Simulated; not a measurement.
# TePb (Fm-3m): zone-centre modes under pressure

Aim: how do the optical modes of TePb (Fm-3m) move with volume?

Method: DFT PBE, scalar-relativistic, plane waves, PAW; PAW set soft_1.

## 1. Starting point

It takes space group Fm-3m (No. 225, cubic). The conventional cell has a = 6.462 Å, b = 6.462 Å, c = 6.462 Å, α = 90.00°, β = 90.00°, γ = 90.00°. Nearest to Te lie 6 Pb at 3.23 Å. Nearest to Pb lie 6 Te at 3.23 Å. Farther neighbours and most contacts between anions are not listed.

## 2. Relaxation

Harmonic phonons are second derivatives at a point where the forces vanish, and they are wanted at zero stress, so atoms and cell are relaxed first.

input.yaml reads:

```yaml
crystal:
  lattice:
    - [0.0, 3.231, 3.231]
    - [3.231, 0.0, 3.231]
    - [3.231, 3.231, 0.0]
  atoms:
    - { symbol: Te, position: [0.5, 0.5, 0.5] }
    - { symbol: Pb, position: [0.0, 0.0, 0.0] }
kpoints:
  mp_grid: { grid: [8, 8, 8] }
hamiltonian:
  xc: pbe
  pseudopotentials: { kind: paw, paw: { folder: soft_1 } }
scf:
  occupations: { method: gaussian, width: 0.02 }
output:
  forces: true
  stress: true
  eigenvalues: true
  write_density: true
  write_potential: true
  elf: true
  volumetric_format: npy
relax:
  adjacent_minimum: "off"
  f_tol: 0.005
  max_steps: 80
  cell: { stress_tol: 0.05 }
```

Launch:

```sh
> dft run input.yaml --threads 4 --pin off --max-ram 10240MiB --backend cpu --events-out ev --progress --plain --runs-dir out
```

Numbers of over 12 decimals in the logs are rounded to 6 here.

What it wrote:

```text
Engine: dft, x86_64-unknown-linux-gnu
Pseudopotentials: kind: paw
Pseudopotential: Te, paw, valence charge 16, recommended cutoff 420 eV (normal), soft_1/Te.paw
Pseudopotential: Pb, paw, valence charge 14, recommended cutoff 420 eV (normal), soft_1/Pb.paw
Functional definition: PBE
  parameter kappa = 0.804
  parameter beta = 0.066725
  exchange = pbe_x(kappa = kappa, mu = beta*pi^2/3)
  correlation = pbe_c(beta = beta)
Crystal: 2 atoms, lattice volume = 67.459 Å³
Basis set: ecut = 420 eV, 1363 PW (Γ), exchange–correlation on 64×64×64 points (8 copies of the dense FFT grid, shifted against one another)
Bands: 19, of which v1, the nominal top of the filled ones, is band 15 counted from 1 (14 counted from 0)
Symmetry: 48 space group operations
Space group: Fm-3m (ITA 225), of the structure as read, at distance tolerance 4.1e-5 Å
k-points: 29 of 512
Non-local potential: Te, projectors of the file, l = 0: 2, l = 1: 2, l = 2: 2, l = 3: 1
Non-local potential: Pb, projectors of the file, l = 0: 2, l = 1: 2, l = 2: 2, l = 3: 1
PAW form: soft (Blöchl's): semilocal exchange-correlation on the pseudo side does not see the compensation charge
PAW one-centre angular grid: Te, 590 points (default); XC on 64 Gauss nodes
PAW one-centre angular grid: Pb, 590 points (default); XC on 64 Gauss nodes
Initial density: superposition of atomic densities (chi_scale 0.1, normalization cell, long waves kept (reshape's long-wave potential 0.00 eV rms))
Initial wavefunctions: pseudopotential atomic-orbital guess
Functional: x = pbe(κ = 0.804, μ = 0.219515), c = pbe(β = 0.066725)
SCF iter   1: F=—  HF=-18890.072270 eV  |F-HF|=—  |Δ(HF+E_count)|=         —  Δρ=2.54e-2  dr2=1.23e0  ethr=3.10e-3  ⟨swp⟩=7.8  Hψ=3180  notcnv=0
preconditioner: auto → none  [insulator: Δε(μ)=0.986 eV  Ē_g=14.256 eV  σ=0.020 eV  W_gap=1.00  n_scr=14 (ndim 8)  ℏωp=20.2 eV  f_vac=0.000  D(μ)=0.00/eV (n_scr^D=0)  ε∞_Penn≈3.0]
SCF iter   2: F=—  HF=-18889.708526 eV  |F-HF|=—  |Δ(HF+E_count)|=   3.64e-1  Δρ=8.85e-3  dr2=8.87e-2  ethr=3.10e-3  ⟨swp⟩=3.7  Hψ=1304  notcnv=0
SCF iter   3: F=—  HF=-18889.677533 eV  |F-HF|=—  |Δ(HF+E_count)|=   3.10e-2  Δρ=3.61e-3  dr2=6.64e-3  ethr=2.96e-4  ⟨swp⟩=3.2  Hψ=1369  notcnv=0
SCF iter   4: F=—  HF=-18889.678643 eV  |F-HF|=—  |Δ(HF+E_count)|=   1.11e-3  Δρ=6.49e-4  dr2=2.54e-4  ethr=2.21e-5  ⟨swp⟩=2.1  Hψ=767  notcnv=0
SCF iter   5: F=—  HF=-18889.678699 eV  |F-HF|=—  |Δ(HF+E_count)|=   5.59e-5  Δρ=9.47e-5  dr2=6.51e-6  ethr=8.47e-7  ⟨swp⟩=2.7  Hψ=943  notcnv=0
SCF iter   6: F=—  HF=-18889.678699 eV  |F-HF|=—  |Δ(HF+E_count)|=   6.35e-7  Δρ=2.27e-5  dr2=2.62e-7  ethr=2.17e-8  ⟨swp⟩=2.0  Hψ=854  notcnv=0
SCF iter   7: F=-18889.678700 eV  HF=-18889.678700 eV  |F-HF|=4.95e-9  |Δ(HF+E_count)|=   3.68e-7  Δρ=3.85e-6  dr2=7.74e-9  ethr=3.33e-10  ⟨swp⟩=11.5  Hψ=4332  notcnv=0
SCF 1 converged in 7 iterations: F = -18889.678700 eV  dr2 = 7.74e-9
  greatest PAW one-centre occupation: 0.998 electrons in one spin orbital (limit 2), on the Te atom at site 0 (counted from 0), in its partial waves of l = 2
relax step   1: F+E_penalty+E_count = -18889.67869958 eV  Δ(F+E_penalty+E_count) = +0.000e0 eV  max|allowed force component| = 1.874e-29 eV/Å  Δτ_max = 0.0000 Å  P = +2.143 GPa  Ω = 67.459 Å³  (7 SCF iters, dr2 threshold 1.00e-7 eV, accepted)
Crystal: 2 atoms, lattice volume = 71.874 Å³
Basis set: ecut = 420 eV, 1411 PW (Γ), exchange–correlation on 64×64×64 points (8 copies of the dense FFT grid, shifted against one another)
Initial density: handed on by an earlier stage of this run
Initial wavefunctions: those handed on with the density
iter 1 solved again at ethr=3.44e-6 eV; its pass at ethr=3.10e-3 eV (dr2=1.03e-3 eV) is discarded
SCF iter   1: F=—  HF=-18889.698267 eV  |F-HF|=—  |Δ(HF+E_count)|=         —  Δρ=9.43e-4  dr2=8.59e-4  ethr=3.44e-6  ⟨swp⟩=3.0  Hψ=4438  notcnv=0
preconditioner: auto → none  [insulator: Δε(μ)=0.863 eV  Ē_g=14.543 eV  σ=0.020 eV  W_gap=1.00  n_scr=14 (ndim 8)  ℏωp=19.6 eV  f_vac=0.027  D(μ)=0.00/eV (n_scr^D=0)  ε∞_Penn≈2.8]
SCF iter   2: F=—  HF=-18889.698360 eV  |F-HF|=—  |Δ(HF+E_count)|=   9.32e-5  Δρ=4.47e-4  dr2=1.91e-4  ethr=2.86e-6  ⟨swp⟩=1.4  Hψ=564  notcnv=0
SCF iter   3: F=—  HF=-18889.698455 eV  |F-HF|=—  |Δ(HF+E_count)|=   9.55e-5  Δρ=1.71e-4  dr2=4.59e-5  ethr=6.38e-7  ⟨swp⟩=3.0  Hψ=936  notcnv=0
SCF iter   4: F=—  HF=-18889.698444 eV  |F-HF|=—  |Δ(HF+E_count)|=   1.15e-5  Δρ=3.92e-5  dr2=1.08e-6  ethr=1.53e-7  ⟨swp⟩=2.6  Hψ=879  notcnv=0
SCF iter   5: F=-18889.698444 eV  HF=-18889.698444 eV  |F-HF|=2.89e-8  |Δ(HF+E_count)|=   4.14e-7  Δρ=8.70e-6  dr2=3.31e-8  ethr=6.67e-10  ⟨swp⟩=12.3  Hψ=4315  notcnv=0
SCF 2 converged in 5 iterations: F = -18889.698444 eV  dr2 = 3.31e-8
  Residual-converged pass: ⟨swp⟩=1.0  Hψ=668  notcnv=0  max |occ|·‖R‖ = 7.1e-9 eV (tolerance 1.0e-8 eV)  dr2=3.31e-8  dr2_onsite=4.89e-9  max |Δocc| = 1.3e-209
relax step   2: F+E_penalty+E_count = -18889.69844427 eV  Δ(F+E_penalty+E_count) = -1.974e-2 eV  max|allowed force component| = 8.809e-30 eV/Å  Δτ_max = 0.0000 Å  P = -0.510 GPa  Ω = 71.874 Å³  energy of the carried Pulay correction = -6.504e-4 eV  (5 SCF iters, dr2 threshold 2.00e-7 eV, accepted)
Crystal: 2 atoms, lattice volume = 70.982 Å³
iter 1 solved again at ethr=2.39e-7 eV; its pass at ethr=3.10e-3 eV (dr2=7.18e-5 eV) is discarded
SCF iter   1: F=—  HF=-18889.700124 eV  |F-HF|=—  |Δ(HF+E_count)|=         —  Δρ=1.79e-4  dr2=3.02e-5  ethr=2.39e-7  ⟨swp⟩=3.0  Hψ=3895  notcnv=0
preconditioner: auto → none  [insulator: Δε(μ)=0.836 eV  Ē_g=14.582 eV  σ=0.020 eV  W_gap=1.00  n_scr=14 (ndim 8)  ℏωp=19.7 eV  f_vac=0.019  D(μ)=0.00/eV (n_scr^D=0)  ε∞_Penn≈2.8]
SCF iter   2: F=—  HF=-18889.700128 eV  |F-HF|=—  |Δ(HF+E_count)|=   3.61e-6  Δρ=8.44e-5  dr2=6.54e-6  ethr=1.01e-7  ⟨swp⟩=1.1  Hψ=553  notcnv=0
SCF iter   3: F=—  HF=-18889.700130 eV  |F-HF|=—  |Δ(HF+E_count)|=   2.60e-6  Δρ=2.94e-5  dr2=1.23e-6  ethr=2.18e-8  ⟨swp⟩=2.9  Hψ=965  notcnv=0
SCF iter   4: F=-18889.700130 eV  HF=-18889.700130 eV  |F-HF|=2.43e-9  |Δ(HF+E_count)|=   3.09e-7  Δρ=8.06e-6  dr2=4.61e-8  ethr=6.67e-10  ⟨swp⟩=8.3  Hψ=4288  notcnv=0
SCF 3 converged in 4 iterations: F = -18889.700130 eV  dr2 = 4.61e-8
relax step   3: F+E_penalty+E_count = -18889.70013015 eV  Δ(F+E_penalty+E_count) = -1.686e-3 eV  max|allowed force component| = 1.022e-29 eV/Å  Δτ_max = 0.0000 Å  P = -0.045 GPa  Ω = 70.982 Å³  energy of the carried Pulay correction = -5.244e-4 eV  (4 SCF iters, dr2 threshold 2.00e-7 eV, accepted)
Initial wavefunctions: pseudopotential atomic-orbital guess (no wavefunctions were taken with the density)
iter 1 solved again at ethr=2.93e-7 eV; its pass at ethr=3.10e-3 eV (dr2=8.80e-5 eV) is discarded
SCF iter   1: F=—  HF=-18889.700556 eV  |F-HF|=—  |Δ(HF+E_count)|=         —  Δρ=9.92e-5  dr2=6.61e-7  ethr=2.93e-7  ⟨swp⟩=3.3  Hψ=4758  notcnv=0
preconditioner: auto → none  [insulator: Δε(μ)=0.837 eV  Ē_g=14.581 eV  σ=0.020 eV  W_gap=1.00  n_scr=14 (ndim 8)  ℏωp=19.7 eV  f_vac=0.019  D(μ)=0.00/eV (n_scr^D=0)  ε∞_Penn≈2.8]
SCF iter   2: F=—  HF=-18889.700620 eV  |F-HF|=—  |Δ(HF+E_count)|=   6.37e-5  Δρ=4.80e-5  dr2=1.16e-7  ethr=2.20e-9  ⟨swp⟩=2.0  Hψ=986  notcnv=0
SCF iter   3: F=—  HF=-18889.700640 eV  |F-HF|=—  |Δ(HF+E_count)|=   1.97e-5  Δρ=1.26e-5  dr2=1.12e-8  ethr=3.85e-10  ⟨swp⟩=3.0  Hψ=986  notcnv=0
SCF iter   4: F=—  HF=-18889.700641 eV  |F-HF|=—  |Δ(HF+E_count)|=   1.40e-6  Δρ=1.81e-6  dr2=2.28e-9  ethr=3.75e-11  ⟨swp⟩=2.0  Hψ=841  notcnv=0
SCF iter   5: F=—  HF=-18889.700641 eV  |F-HF|=—  |Δ(HF+E_count)|=   1.35e-8  Δρ=5.40e-7  dr2=5.74e-11  ethr=7.60e-12  ⟨swp⟩=2.4  Hψ=831  notcnv=0
SCF iter   6: F=-18889.700641 eV  HF=-18889.700641 eV  |F-HF|=7.28e-12  |Δ(HF+E_count)|=  9.82e-10  Δρ=4.11e-8  dr2=5.24e-13  ethr=1.00e-12  ⟨swp⟩=7.0  Hψ=2845  notcnv=0
SCF 4 converged in 6 iterations: F = -18889.700641 eV  dr2 = 5.24e-13
relax step   4: F+E_penalty+E_count = -18889.70064095 eV  Δ(F+E_penalty+E_count) = -5.108e-4 eV  max|allowed force component| = 1.328e-29 eV/Å  Δτ_max = 0.0000 Å  P = -0.047 GPa  Ω = 70.982 Å³  stress off target by 4.75e-2 GPa  SCF on the basis re-selected at this cell (its energy is not comparable with the rows above)  (6 SCF iters)
basis re-selected at this cell: Δ(F+E_penalty+E_count) = -5.108e-4 eV, ΔP = -0.003 GPa vs the last step (what re-selecting the basis moved, of the pressure what is left beyond the Pulay correction that the steps carried, after the strain that the cell walked since its last selection, with what the two solves' SCF thresholds leave and, on support functions, any second-order correction that the steps lacked; it is no m [...]
SCF converged after 6 iterations
Free energy (F): -18889.700641 eV
Harris-Foulkes:  -18889.700641 eV  (|F-HF|=7.28e-12)
Internal energy: -18889.700641 eV  (E = F + TS)
E sigma→0 (E₀):  -18889.700641 eV
Fermi energy:    8.396567 eV
--- Per-component energies (eV) ---
  E_band       = -333.077931
  E_kinetic    = 463.139445
  E_local      = -2791.544677  (includes V_loc(G=0)·N_el)
  E_nonlocal   = 371.318901
  E_hartree    = 1263.719574
  E_xc         = -328.126220
  E_vxc        = -239.505807  (∫ρ·V_xc dr)
  E_paw        = -15063.288587  (= ΣΔE_a)
  E_vpaw       = -663.925004  (= ΣTr[D̂ρ^β])
  E_aug_tail   = 0.000081  (compensation charges beyond the density's cutoff)
  E_ewald      = -2804.919157
  E_smearing   = -0.000000  (= −TS)
  E_closure    = -0.000000  (closes the sum)
  Σ components = -18889.700641   (vs F -18889.700641, Δ=0.00e0)
--- Forces (eV/Å), atoms counted from 1 ---
  atom   1  Te     0.00000000    -0.00000000     0.00000000
  atom   2  Pb    -0.00000000     0.00000000    -0.00000000
  max |Σ_I F_I| component: 2.39e-29 eV/Å
--- Stress (GPa, compression-positive) ---
       -0.047468      -0.000000      -0.000000
       -0.000000      -0.047468      -0.000000
       -0.000000      -0.000000      -0.047468
  P = ⅓ Tr σ = -0.0475 GPa (-0.475 kbar)
--- Band table (eV; the first three rows and the last of 29) ---
  k-point 0: bands = [... 11 lower, 2.2627, 6.8285, 6.8285, 6.8285, 12.0068, 12.0068, 12.0068, 13.9188]
  k-point 1: bands = [... 11 lower, 1.8967, 6.8659, 6.8659, 7.0196, 11.2707, 11.4583, 11.4583, 13.7636]
  k-point 2: bands = [... 11 lower, 1.0468, 6.9813, 6.9813, 7.3954, 10.1362, 10.4927, 10.4927, 14.0471]
  k-point 28: bands = [... 11 lower, 0.1778, 4.5523, 4.5523, 7.7046, 9.7113, 13.1888, 13.1888, 14.7381]
--- Relaxed structure (3 steps of the walk, 3 accepted, 1 SCFs on fresh bases) ---
  F+E_penalty+E_count = -18889.70064095 eV   max|allowed force component| = 1.328e-29 eV/Å   (the final SCF, on the basis selected at the relaxed cell)
  cell:  # Å, volume = 70.9820 Å³
    - [0, 3.286291, 3.286291]
    - [3.286291, 0, 3.286291]
    - [3.286291, 3.286291, 0]
  atoms:
    - { symbol: Te, position: [0.5, 0.5, 0.5] }
    - { symbol: Pb, position: [0, 0, 0] }
```

The job ended after 2 s (4 threads of INTEL XEON PLATINUM 8581C at 2.10GHz (Emerald Rapids), shared host; peak memory 0.45 GiB).

The steps of the relaxation:

| step | energy less that of the first step (eV) | largest force component (eV/Å) | pressure (GPa) | volume (Å³) |
| --- | --- | --- | --- | --- |
| 1 | 0.0000 | 0.0000 | 2.14 | 67.46 |
| 2 | -0.0197 | 0.0000 | -0.51 | 71.87 |
| 3 | -0.0214 | 0.0000 | -0.04 | 70.98 |
| 4* | -0.0219 | 0.0000 | -0.05 | 70.98 |

Relaxation steps marked * repeat the geometry before them on a plane-wave basis chosen anew for their cell, so energy and pressure can jump there.

The run keeps the 48 symmetry operations that it works with, so distortions that break them were not tested.

| conventional cell, symmetrised | before | after | change |
| --- | --- | --- | --- |
| a (Å) | 6.462 | 6.573 | +1.7 % |
| b (Å) | 6.462 | 6.573 | +1.7 % |
| c (Å) | 6.462 | 6.573 | +1.7 % |
| volume (Å³/atom) | 33.73 | 35.49 | +5.2 % |

The relaxed structure:

```xyz
2
Lattice="0.0000 3.2863 3.2863 3.2863 0.0000 3.2863 3.2863 3.2863 0.0000" Properties=species:S:1:pos:R:3 pbc="T T T"
Te    3.2863    3.2863    3.2863
Pb    0.0000    0.0000    0.0000
```

This step gave:

* pressure: -0.04747 GPa
* gap on the k-mesh: 0.8368 eV
* volume per atom: 35.49 Å³

ELF in the ac plane of the conventional cell at fractional y = 0.000, with atoms of Te and Pb within 0.2 Å of it. It is the smooth field of the valence electrons, not physical close to the nuclei.

Ten even steps from '0' (0.02) to '9' (0.64), each cell a mean:
```
036449841027964551
466338974358953565
654226998899832355
432113689987411234
664201234443101356
999621234443114899
679942466665337987
147963563246448952
016964640026449830
027964551036449841
358953565466338974
899832355654226998
987411234432113689
443101356664201234
443114899999621234
665337987679942466
246448952147963563
026449830016964640
```
Columns run along a (6.6 Å), rows up along c (6.6 Å), edges of the conventional cell, whose origin can differ from the input's. Atoms in or near the plane, at fractional coordinates: Te at (0.50, 0.00), Te at (0.00, 0.50), Pb at (0.00, 0.00), Pb at (0.50, 0.50).

Valence density in the ac plane of the conventional cell at fractional y = 0.000, with atoms of Te and Pb within 0.2 Å of it. It is the smooth field of the valence electrons, not physical close to the nuclei.

Ten steps, logarithmic in the rise over the least value, from '_' (0 e/Å³) to '@' (16 e/Å³), each cell a mean:
```
%%**==::....--**%%@@##==::....--**##
**++--..__..::==****++--......::==**
--::..______..::----::....____..::--
....__________..........________....
....____________......__________....
::::..________..::::....______....::
==--::..____..--==++==::..__....--==
%%**--::....::++**##**==......::++##
@@%%==::....--**%%%%##++::....--**@@
@@##==::....--**##%%**==::....--**%%
**++--......::==****++--..__..::==**
--::....____..::----::..______..::--
......________........__________....
....__________........____________..
::....______....::::::..________..::
++==::..__....--====--::..____..--==
##**==......::++##%%**--::....::++**
%%##++::....--**@@@@%%==::....--**%%
```
Columns run along a (6.6 Å), rows up along c (6.6 Å), edges of the conventional cell, whose origin can differ from the input's. Atoms in or near the plane, at fractional coordinates: Te at (0.50, 0.00), Te at (0.00, 0.50), Pb at (0.00, 0.00), Pb at (0.50, 0.50).

Electrostatic potential energy in the ac plane of the conventional cell at fractional y = 0.000, with atoms of Te and Pb within 0.2 Å of it. With pseudopotentials it is smooth inside the atoms' cores, unlike the true potential.

Ten even steps from '0' (-33 eV) to '9' (12 eV), each cell a mean:
```
002798528943898500
015899732326899730
568999975568999875
889999998899999998
999999999999999999
789999987789999988
347999852247999863
624898610004899624
963798500102798539
943898500002798528
326899730015899732
568999875568999975
899999998889999998
999999999999999999
789999988789999987
247999863347999852
004899624624898610
102798539963798500
```
Columns run along a (6.6 Å; values clipped at the 3rd and 97th percentile), rows up along c (6.6 Å), edges of the conventional cell, whose origin can differ from the input's. Atoms in or near the plane, at fractional coordinates: Te at (0.50, 0.00), Te at (0.00, 0.50), Pb at (0.00, 0.00), Pb at (0.50, 0.50).

In this step the volume went from 33.73 to 35.49 Å³/atom.

## 3. Tight relaxation

A first tight relaxation and response on 8×8×8 k points, not shown, drew a warning on the mesh, so the tight relaxation is repeated on 16×16×16 points.

input.yaml reads:

```yaml
crystal:
  lattice:
    - [0.0, 3.2847098189, 3.2847098189]
    - [3.2847098189, 0.0, 3.2847098189]
    - [3.2847098189, 3.2847098189, 0.0]
  atoms:
    - { symbol: Te, position: [0.5, 0.5, 0.5] }
    - { symbol: Pb, position: [0.0, 0.0, 0.0] }
kpoints:
  mp_grid: { grid: [16, 16, 16] }
hamiltonian:
  xc: pbe
  pseudopotentials: { kind: paw, paw: { folder: soft_1 } }
scf:
  occupations: { method: fixed }
output:
  forces: true
  stress: true
  eigenvalues: true
relax:
  adjacent_minimum: "off"
  f_tol: 0.001
  max_steps: 60
  cell: { stress_tol: 0.01 }
```

What it wrote:

```text
[...]
Crystal: 2 atoms, lattice volume = 70.880 Å³
Basis set: ecut = 420 eV, 1411 PW (Γ), exchange–correlation on 64×64×64 points (8 copies of the dense FFT grid, shifted against one another)
Bands: 19, of which v1, the nominal top of the filled ones, is band 15 counted from 1 (14 counted from 0)
Symmetry: 48 space group operations
[...]
k-points: 145 of 4096
[...]
k-point 144: bands = [... 11 lower, 0.1956, 4.5647, 4.5647, 7.7243, 9.7323, 13.2122, 13.2122, 14.7627]
--- Relaxed structure (1 steps of the walk, 1 accepted, 1 SCFs on fresh bases) ---
[...]
cell:  # Å, volume = 70.8796 Å³
    - [0.0, 3.2847098189, 3.2847098189]
    - [3.2847098189, 0.0, 3.2847098189]
    - [3.2847098189, 3.2847098189, 0.0]
  atoms:
    - { symbol: Te, position: [0.500000, 0.500000, 0.500000] }
    - { symbol: Pb, position: [0.0, 0.0, 0.0] }
[key lines of the parts left out:]
SCF converged after 6 iterations
Free energy (F): -18889.700690 eV
Fermi energy:    8.000308 eV
P = ⅓ Tr σ = 0.0045 GPa (0.045 kbar)
```

Elapsed: 3.7 s, on 4 threads; peak memory 0.55 GiB.

Little changed from the start: no atom moved by 0.005 Å and no cell edge by 0.1 %.

Numbers from this step:

```yaml
pressure: 0.004476 GPa
gap_on_the_k_mesh: 0.8344 eV
volume_per_atom: 35.44 Å³
```

The forces vanish by symmetry and the pressure is 0.004 GPa, within the tolerances set. The cell now holds 35.44 Å³/atom.

(Continued in part 2 of 3.)

[Logs are printed without paths, hosts, clocks, repeated set-up lines and the standing remarks that a program may print on its own settings, such as how far it seeks lower states.]

[Hosts, paths, dates, database ids (printed as entryN), source tags and the programs' standing remarks are cut or masked in the printed files.]
